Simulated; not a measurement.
**The energy per atom of Ba3CaTa2O9 (P-3m1)**

Wanted: Ba3CaTa2O9 (P-3m1) at rest, in the settings of the defect cells.

Program: an electronic-structure code. Level of theory: plane-wave PAW DFT, PBEsol; relaxation of a reference phase for chemical potentials; PAW set soft_1. Results are calculated unless marked as measured.

**1. Starting point**

It takes space group P-3m1 (No. 164, trigonal). Conventional cell: a = 5.973 Å, b = 5.973 Å, c = 7.368 Å, α = 90.00°, β = 90.00°, γ = 120.00°. Nearest to Ba lie 12 O at 2.99 to 3.07 Å. Nearest to Ba lie 12 O at 2.95 to 2.99 Å. Nearest to Ca lie 6 O at 2.29 Å. Ta has 6 O at 1.94 to 2.12 Å nearest. Nearest to O lie 1 Ta at 1.94 Å and 1 Ca at 2.29 Å and 4 Ba at 2.95 to 3.07 Å. Nearest to O lie 2 Ta at 2.12 Å and 4 Ba at 2.99 Å. Farther neighbours and most contacts between anions are not listed.

**2. Reference phase**

Cell and atoms are relaxed together, until forces and stress fall under their thresholds.

pbesol/input.yaml reads:

```yaml
crystal:
  lattice:
    - [5.9732579, 0.0, 0.0]
    - [-2.9866289, 5.172993, 0.0]
    - [0.0, 0.0, 7.368046]
  atoms:
    - { symbol: Ba, position: [0.66666667, 0.33333333, 0.332323] }
    - { symbol: Ba, position: [0.33333333, 0.66666667, 0.667677] }
    - { symbol: Ba, position: [0.0, 0.0, 0.0] }
    - { symbol: Ca, position: [0.0, 0.0, 0.5] }
    - { symbol: Ta, position: [0.66666667, 0.33333333, 0.831689] }
    - { symbol: Ta, position: [0.33333333, 0.66666667, 0.168311] }
    - { symbol: O, position: [0.177248, 0.822752, 0.31317] }
    - { symbol: O, position: [0.822752, 0.177248, 0.68683] }
    - { symbol: O, position: [0.5, 0.5, 0.0] }
    - { symbol: O, position: [0.0, 0.5, 0.0] }
    - { symbol: O, position: [0.645504, 0.822752, 0.31317] }
    - { symbol: O, position: [0.354496, 0.177248, 0.68683] }
    - { symbol: O, position: [0.177248, 0.354496, 0.31317] }
    - { symbol: O, position: [0.822752, 0.645504, 0.68683] }
    - { symbol: O, position: [0.5, 0.0, 0.0] }
basis:
  ecutwfc: 420
  xc_grid: 2
hamiltonian:
  xc: pbesol
  pseudopotentials: { kind: paw, paw: { folder: soft_1 }, xc_functional: pbe }
kpoints:
  mp_grid: { grid: [5, 5, 4] }
scf:
  occupations: { method: fermi_dirac, width: 0.01 }
  max_iter: 150
output:
  forces: true
  stress: true
relax:
  f_tol: 0.01
  max_steps: 60
  cell: {}
checkpoint:
  write: "../pbesol.run"
  compress: false
  write_wavefunctions: false
  write_every: 100000
```

Started as:

```console
dft run input.yaml --threads 4 --pin off --max-ram 15073MiB --backend cpu --events-out ev --progress --plain --runs-dir out
```

Numbers of over 12 decimals in the logs are rounded to 6 here.

The log of the run:

```text
[... repeated set-up lines and file paths are left out, and long positions are rounded to six places ...]
Engine: dft, aarch64-unknown-linux-gnu
Pseudopotentials: kind: paw
Pseudopotential: Ba, paw, valence charge 10, recommended cutoff 420 eV (normal), soft_1/Ba.paw
Pseudopotential: Ca, paw, valence charge 10, recommended cutoff 420 eV (normal), soft_1/Ca.paw
Pseudopotential: Ta, paw, valence charge 13, recommended cutoff 420 eV (normal), soft_1/Ta.paw
Pseudopotential: O, paw, valence charge 6, recommended cutoff 420 eV (normal), soft_1/O.paw
Functional definition: PBEsol
  exchange = pbesol_x
  correlation = pbesol_c
Crystal: 15 atoms, lattice volume = 227.670 Å³
Basis set: ecut = 420 eV, 4393 PW (Γ), exchange–correlation on 80×80×100 points (8 copies of the dense FFT grid, shifted against one another)
Bands: 75, of which v1, the nominal top of the filled ones, is band 60 counted from 1 (59 counted from 0)
Symmetry: 12 space group operations
Space group: P-3m1 (ITA 164), of the structure as read, at distance tolerance 6.1e-5 Å
k-points: 17 of 100
Non-local potential: Ba, projectors of the file, l = 0: 3, l = 1: 2, l = 2: 2, l = 3: 2
Non-local potential: Ca, projectors of the file, l = 0: 3, l = 1: 2, l = 2: 2
Non-local potential: Ta, projectors of the file, l = 0: 3, l = 1: 2, l = 2: 2, l = 3: 1
Non-local potential: O, projectors of the file, l = 0: 2, l = 1: 2, l = 2: 1
PAW form: soft (Blöchl's): semilocal exchange-correlation on the pseudo side does not see the compensation charge
PAW frozen core: Ba, regenerated for the run's functional, and the local potential with it (the file was generated under x = pbe(κ = 0.804, μ = 0.219515), c = pbe(β = 0.066725))
PAW frozen core: Ca, regenerated for the run's functional, and the local potential with it (the file was generated under x = pbe(κ = 0.804, μ = 0.219515), c = pbe(β = 0.066725))
PAW frozen core: Ta, regenerated for the run's functional, and the local potential with it (the file was generated under x = pbe(κ = 0.804, μ = 0.219515), c = pbe(β = 0.066725))
PAW frozen core: O, regenerated for the run's functional, and the local potential with it (the file was generated under x = pbe(κ = 0.804, μ = 0.219515), c = pbe(β = 0.066725))
PAW one-centre angular grid: Ba, 194 points (default); XC on 64 Gauss nodes
PAW one-centre angular grid: Ca, 110 points (default); XC on 64 Gauss nodes
PAW one-centre angular grid: Ta, 590 points (default); XC on 64 Gauss nodes
PAW one-centre angular grid: O, 110 points (default); XC on 64 Gauss nodes
Initial density: superposition of atomic densities (chi_scale 0.1, normalization cell, long waves kept (reshape's long-wave potential 0.10 eV rms))
Initial wavefunctions: pseudopotential atomic-orbital guess
Functional: x = pbesol(κ = 0.804, μ = 0.123457), c = pbesol(β = 0.046)
SCF iter   1: F=—  HF=-44072.233098 eV  |F-HF|=—  |Δ(HF+E_count)|=         —  Δρ=6.88e-2  dr2=1.64e1  ethr=3.10e-3  ⟨swp⟩=10.2  Hψ=6702  notcnv=0  defer=24
preconditioner: auto → Resta (q_TF=auto, 2.452 Å⁻¹)  ε∞=4.6  [insulator: Δε(μ)=2.296 eV  Ē_g=12.760 eV  σ=0.010 eV  W_gap=1.00  n_scr=58 (ndim 8)  ℏωp=24.1 eV  f_vac=0.000  D(μ)=0.00/eV (n_scr^D=0)  ε∞_Penn≈4.6]
SCF iter   2: F=—  HF=-44068.779887 eV  |F-HF|=—  |Δ(HF+E_count)|=    3.45e0  Δρ=2.77e-2  dr2=2.55e0  ethr=3.10e-3  ⟨swp⟩=3.2  Hψ=2671  notcnv=0  defer=153
SCF iter   3: F=—  HF=-44068.438445 eV  |F-HF|=—  |Δ(HF+E_count)|=   3.41e-1  Δρ=1.59e-2  dr2=5.13e-1  ethr=2.12e-3  ⟨swp⟩=3.4  Hψ=2135  notcnv=0  defer=149
SCF iter   4: F=—  HF=-44068.359686 eV  |F-HF|=—  |Δ(HF+E_count)|=   7.88e-2  Δρ=5.30e-3  dr2=6.12e-2  ethr=4.27e-4  ⟨swp⟩=3.1  Hψ=1851  notcnv=0  defer=146
SCF iter   5: F=—  HF=-44068.365302 eV  |F-HF|=—  |Δ(HF+E_count)|=   5.62e-3  Δρ=1.53e-3  dr2=4.47e-3  ethr=5.10e-5  ⟨swp⟩=3.1  Hψ=2328  notcnv=0  defer=140
SCF iter   6: F=—  HF=-44068.366262 eV  |F-HF|=—  |Δ(HF+E_count)|=   9.60e-4  Δρ=1.21e-3  dr2=3.09e-3  ethr=3.72e-6  ⟨swp⟩=2.1  Hψ=2015  notcnv=0  defer=140
SCF iter   7: F=—  HF=-44068.365958 eV  |F-HF|=—  |Δ(HF+E_count)|=   3.03e-4  Δρ=1.69e-4  dr2=5.30e-5  ethr=2.58e-6  ⟨swp⟩=2.0  Hψ=1663  notcnv=0  defer=140
SCF iter   8: F=—  HF=-44068.366010 eV  |F-HF|=—  |Δ(HF+E_count)|=   5.17e-5  Δρ=3.93e-5  dr2=4.11e-6  ethr=4.42e-8  ⟨swp⟩=2.0  Hψ=1803  notcnv=0  defer=140
SCF iter   9: F=—  HF=-44068.366013 eV  |F-HF|=—  |Δ(HF+E_count)|=   3.00e-6  Δρ=8.18e-6  dr2=1.73e-7  ethr=3.43e-9  ⟨swp⟩=2.0  Hψ=1733  notcnv=0  defer=140
SCF iter  10: F=-44068.366013 eV  HF=-44068.366013 eV  |F-HF|=7.86e-10  |Δ(HF+E_count)|=   9.61e-8  Δρ=1.16e-6  dr2=2.61e-9  ethr=8.33e-11  ⟨swp⟩=4.0  Hψ=4238  notcnv=0
SCF 1 converged in 10 iterations: F = -44068.366013 eV  dr2 = 2.61e-9
  greatest PAW one-centre occupation: 0.999 electrons in one spin orbital (limit 2), on the Ta atom at site 5 (counted from 0), in its partial waves of l = 0
relax step   1: F+E_penalty+E_count = -44068.36601328 eV  Δ(F+E_penalty+E_count) = +0.000e0 eV  max|allowed force component| = 2.536e-1 eV/Å  Δτ_max = 0.0000 Å  P = -6.582 GPa  Ω = 227.670 Å³  (10 SCF iters, dr2 threshold 1.00e-7 eV, accepted)
[... the SCF cycles and remarks between the steps are left out from here to the last step ...]
relax step   2: F+E_penalty+E_count = -44068.51419433 eV  Δ(F+E_penalty+E_count) = -1.482e-1 eV  max|allowed force component| = 3.886e-1 eV/Å  Δτ_max = 0.0635 Å  P = +4.356 GPa  Ω = 211.144 Å³  energy of the carried Pulay correction = +3.304e-2 eV  (7 SCF iters, dr2 threshold 1.50e-6 eV, accepted)
relax step   3: F+E_penalty+E_count = -44068.58438965 eV  Δ(F+E_penalty+E_count) = -7.020e-2 eV  max|allowed force component| = 5.873e-1 eV/Å  Δτ_max = 0.1124 Å  P = +0.038 GPa  Ω = 216.879 Å³  energy of the carried Pulay correction = +2.129e-2 eV  (7 SCF iters, dr2 threshold 1.50e-6 eV, accepted)
relax step   4: F+E_penalty+E_count = -44068.59938317 eV  Δ(F+E_penalty+E_count) = -1.499e-2 eV  max|allowed force component| = 1.601e-1 eV/Å  Δτ_max = 0.0530 Å  P = -0.568 GPa  Ω = 217.939 Å³  energy of the carried Pulay correction = +1.915e-2 eV  (7 SCF iters, dr2 threshold 1.50e-6 eV, accepted)
relax step   5: F+E_penalty+E_count = -44068.60147096 eV  Δ(F+E_penalty+E_count) = -2.088e-3 eV  max|allowed force component| = 1.987e-1 eV/Å  Δτ_max = 0.0104 Å  P = -0.042 GPa  Ω = 217.546 Å³  energy of the carried Pulay correction = +1.995e-2 eV  (5 SCF iters, dr2 threshold 1.50e-6 eV, accepted)
relax step   6: F+E_penalty+E_count = -44068.60476860 eV  Δ(F+E_penalty+E_count) = -3.298e-3 eV  max|allowed force component| = 2.142e-2 eV/Å  Δτ_max = 0.0099 Å  P = -0.080 GPa  Ω = 217.228 Å³  energy of the carried Pulay correction = +2.059e-2 eV  (5 SCF iters, dr2 threshold 1.50e-6 eV, accepted)
relax step   7: F+E_penalty+E_count = -44068.60529511 eV  Δ(F+E_penalty+E_count) = -5.265e-4 eV  max|allowed force component| = 3.738e-3 eV/Å  Δτ_max = 0.0049 Å  P = +0.007 GPa  Ω = 217.054 Å³  energy of the carried Pulay correction = +2.094e-2 eV  (7 SCF iters, dr2 threshold 2.87e-8 eV, accepted)
relax step   8: F+E_penalty+E_count = -44068.58886189 eV  Δ(F+E_penalty+E_count) = +1.643e-2 eV  max|allowed force component| = 3.416e-3 eV/Å  Δτ_max = 0.0000 Å  P = -0.124 GPa  Ω = 217.054 Å³  stress off target by 1.36e-1 GPa  SCF on the basis re-selected at this cell (its energy is not comparable with the rows above)  (7 SCF iters)
relax step   9: F+E_penalty+E_count = -44068.58934870 eV  Δ(F+E_penalty+E_count) = -4.868e-4 eV  max|allowed force component| = 1.266e-3 eV/Å  Δτ_max = 0.0016 Å  P = -0.006 GPa  Ω = 216.863 Å³  energy of the carried Pulay correction = +4.000e-4 eV  (5 SCF iters, dr2 threshold 4.62e-8 eV, accepted)
iter 1 solved again at ethr=9.44e-8 eV; its pass at ethr=3.10e-3 eV (dr2=1.13e-4 eV) is discarded
SCF iter   1: F=—  HF=-44068.588911 eV  |F-HF|=—  |Δ(HF+E_count)|=         —  Δρ=8.88e-6  dr2=5.73e-8  ethr=9.44e-8  ⟨swp⟩=5.8  Hψ=9592  notcnv=0
SCF iter   2: F=—  HF=-44068.588896 eV  |F-HF|=—  |Δ(HF+E_count)|=   1.55e-5  Δρ=3.80e-6  dr2=1.40e-8  ethr=4.78e-11  ⟨swp⟩=3.2  Hψ=2671  notcnv=0
SCF iter   3: F=—  HF=-44068.588896 eV  |F-HF|=—  |Δ(HF+E_count)|=   3.00e-9  Δρ=2.13e-6  dr2=3.08e-9  ethr=1.17e-11  ⟨swp⟩=2.0  Hψ=1757  notcnv=0
SCF iter   4: F=—  HF=-44068.588896 eV  |F-HF|=—  |Δ(HF+E_count)|=   2.21e-9  Δρ=6.96e-7  dr2=4.60e-10  ethr=2.57e-12  ⟨swp⟩=2.2  Hψ=2035  notcnv=0
SCF iter   5: F=-44068.588896 eV  HF=-44068.588896 eV  |F-HF|=6.55e-11  |Δ(HF+E_count)|=  2.76e-10  Δρ=2.17e-7  dr2=9.40e-11  ethr=1.00e-12  ⟨swp⟩=4.0  Hψ=3979  notcnv=0
SCF 10 converged in 5 iterations: F = -44068.588896 eV  dr2 = 9.40e-11
relax step  10: F+E_penalty+E_count = -44068.58889571 eV  Δ(F+E_penalty+E_count) = +4.530e-4 eV  max|allowed force component| = 1.257e-3 eV/Å  Δτ_max = 0.0000 Å  P = -0.008 GPa  Ω = 216.863 Å³  stress off target by 8.40e-3 GPa  SCF on the basis re-selected at this cell (its energy is not comparable with the rows above)  (5 SCF iters)
basis re-selected at this cell: Δ(F+E_penalty+E_count) = +4.530e-4 eV, ΔP = -0.002 GPa vs the last step (what re-selecting the basis moved, of the pressure what is left beyond the Pulay correction that the steps carried, after the strain that the cell walked [...]
SCF converged after 5 iterations
Free energy (F): -44068.588896 eV
Harris-Foulkes:  -44068.588896 eV  (|F-HF|=6.55e-11)
Internal energy: -44068.588896 eV  (E = F + TS)
E sigma→0 (E₀):  -44068.588896 eV
Fermi energy:    11.208492 eV
--- Per-component energies (eV) ---
  E_band       = -434.663997
  E_kinetic    = 3030.116899
  E_local      = -6248.766349  (includes V_loc(G=0)·N_el)
  E_nonlocal   = 834.609765
  E_hartree    = 2290.697445
  E_xc         = -1995.584305
  E_vxc        = -1833.191730  (∫ρ·V_xc dr)
  E_paw        = -33948.889626  (= ΣΔE_a)
  E_vpaw       = -798.834362  (= ΣTr[D̂ρ^β])
  E_aug_tail   = 0.006977  (compensation charges beyond the density's cutoff)
  E_ewald      = -8032.097825
  E_core_change = 1.318124  (= ΣΔE_core)
  E_smearing   = -0.000000  (= −TS)
  E_closure    = -0.000000  (closes the sum)
  Σ components = -44068.588896   (vs F -44068.588896, Δ=0.00e0)
--- Forces (eV/Å), atoms counted from 1 ---
  atom   1  Ba     0.00000000    -0.00000000     0.00019043
  atom   2  Ba    -0.00000000     0.00000000    -0.00019043
  atom   3  Ba     0.00000000     0.00000000     0.00000000
  atom   4  Ca     0.00000000     0.00000000     0.00000000
  atom   5  Ta    -0.00000000     0.00000000    -0.00125725
  atom   6  Ta     0.00000000    -0.00000000     0.00125725
  atom   7  O      0.00038423    -0.00022183     0.00047324
  atom   8  O     -0.00038423     0.00022183    -0.00047324
  atom   9  O      0.00000000     0.00000000     0.00000000
  atom  10  O      0.00000000     0.00000000    -0.00000000
  atom  11  O     -0.00038423    -0.00022183     0.00047324
  atom  12  O      0.00038423     0.00022183    -0.00047324
  atom  13  O      0.00000000     0.00044367     0.00047324
  atom  14  O     -0.00000000    -0.00044367    -0.00047324
  atom  15  O      0.00000000     0.00000000    -0.00000000
  max |Σ_I F_I| component: 4.35e-18 eV/Å
--- Stress (GPa, compression-positive) ---
       -0.008396      -0.000000       0.000000
       -0.000000      -0.008396       0.000000
        0.000000       0.000000      -0.007133
  P = ⅓ Tr σ = -0.0080 GPa (-0.080 kbar)
--- Relaxed structure (8 steps of the walk, 8 accepted, 2 SCFs on fresh bases) ---
  F+E_penalty+E_count = -44068.58889571 eV   max|allowed force component| = 1.257e-3 eV/Å   (the final SCF, on the basis selected at the relaxed cell)
  cell:  # Å, volume = 216.8628 Å³
    - [5.873171, -2.8383814439365454e-8, -6.959341340128831e-18]
    - [-2.936585, 5.086315, 3.479670640937329e-18]
    - [-8.584385339169558e-18, 0, 7.259540]
  atoms:
    - { symbol: Ba, position: [0.666667, 0.333333, 0.332587] }
    - { symbol: Ba, position: [0.333333, 0.666667, 0.667413] }
    - { symbol: Ba, position: [0, 0, 0] }
    - { symbol: Ca, position: [0, 0, 0.5] }
    - { symbol: Ta, position: [0.666667, 0.333333, 0.831825] }
    - { symbol: Ta, position: [0.333333, 0.666667, 0.168175] }
    - { symbol: O, position: [0.176275, 0.823725, 0.313527] }
    - { symbol: O, position: [0.823725, 0.176275, 0.686473] }
    - { symbol: O, position: [0.5, 0.5, 0] }
    - { symbol: O, position: [0, 0.5, 0] }
    - { symbol: O, position: [0.647450, 0.823725, 0.313527] }
    - { symbol: O, position: [0.352550, 0.176275, 0.686473] }
    - { symbol: O, position: [0.176275, 0.352550, 0.313527] }
    - { symbol: O, position: [0.823725, 0.647450, 0.686473] }
    - { symbol: O, position: [0.500000, 0, 0] }
```

It took 98 s on 4 threads of Arm Neoverse N1, shared host; peak memory 0.96 GiB; 6.1 min of CPU time.

The steps of the relaxation:

```csv
step,energy less that of the first step (eV),largest force component (eV/Å),pressure (GPa),volume (Å³)
1,0.0000,0.2536,-6.58,227.67
2,-0.1482,0.3886,4.36,211.14
3,-0.2184,0.5873,0.04,216.88
4,-0.2334,0.1601,-0.57,217.94
5,-0.2355,0.1987,-0.04,217.55
6,-0.2388,0.0214,-0.08,217.23
7,-0.2393,0.0037,0.01,217.05
8,-0.2228,0.0034,-0.12,217.05
9,-0.2233,0.0013,-0.01,216.86
10*,-0.2229,0.0013,-0.01,216.86
```

Relaxation steps marked * repeat the geometry before them on a plane-wave basis chosen anew for their cell, so energy and pressure can jump there. The log counts 2 steps on a newly chosen plane-wave basis, not all of them marked here; energy and pressure can jump at such steps.

Forces are held to the 12 operations that the run works with; a distortion that breaks them can't arise in this run.

```
conventional cell, symmetrised  before  after  change
                         a (Å)   5.973  5.873  -1.7 %
                         b (Å)   5.973  5.873  -1.7 %
                         c (Å)   7.368  7.260  -1.5 %
              volume (Å³/atom)   15.18  14.46  -4.7 %
```

The atoms that moved most (Å, as changes of fractional coordinates times the final cell):

| atom | dx | dy | dz | length |
| --- | --- | --- | --- | --- |
| O7 | -0.009 | 0.005 | 0.003 | 0.010 |
| O8 | 0.009 | -0.005 | -0.003 | 0.010 |
| O13 | 0.000 | -0.010 | 0.003 | 0.010 |
| O11 | 0.009 | 0.005 | 0.003 | 0.010 |
| O14 | 0.000 | 0.010 | -0.003 | 0.010 |
| O12 | -0.009 | -0.005 | -0.003 | 0.010 |

The relaxed structure:

```xyz
15
Lattice="5.8732 0.0000 0.0000 -2.9366 5.0863 0.0000 0.0000 0.0000 7.2595" Properties=species:S:1:pos:R:3 pbc="T T T"
Ba    2.9366    1.6954    2.4144
Ba    0.0000    3.3909    4.8451
Ba    0.0000    0.0000    0.0000
Ca    0.0000    0.0000    3.6298
Ta    2.9366    1.6954    6.0387
Ta    0.0000    3.3909    1.2209
O    -1.3836    4.1897    2.2761
O     4.3202    0.8966    4.9835
O     1.4683    2.5432    0.0000
O    -1.4683    2.5432    0.0000
O     1.3836    4.1897    2.2761
O     1.5529    0.8966    4.9835
O     0.0000    1.7932    2.2761
O     2.9366    3.2931    4.9835
O     2.9366    0.0000    0.0000
```

Numbers from this step:

```yaml
energy_per_atom_on_the_program_s_zero: -2937.9059 eV
```

The relaxation ends with a largest force component of 0.0013 eV/Å and a pressure of -0.01 GPa.

**3. What came out**

```json
{
  "formation energy from Ba (bcc), Ca (fcc), Ta (bcc) and O (O2 molecule)": "-3.144 eV/atom",
  "volume per atom, start and end": "15.18 and 14.46 Å³",
  "cell vectors at the end, lengths": "5.873, 5.873, 7.260 Å"
}
```

The cell shrank by 4.7 % in volume. From the first step to the last the energy fell by 0.223 eV, across changes of basis, and the largest move was 0.010 Å (O7 and 5 other atoms alike). The energy per atom is on the program's own zero and has a meaning only in differences between runs alike.

[Logs are printed without paths, hosts, clocks, repeated set-up lines and the standing remarks that a program may print on its own settings, such as how far it seeks lower states.]

[Elemental Th, Pa, Ac and Ra were run at their measured lattice, without relaxation.]

[Hosts, paths, dates, database ids (printed as entryN), source tags and the programs' standing remarks are cut or masked in the printed files.]
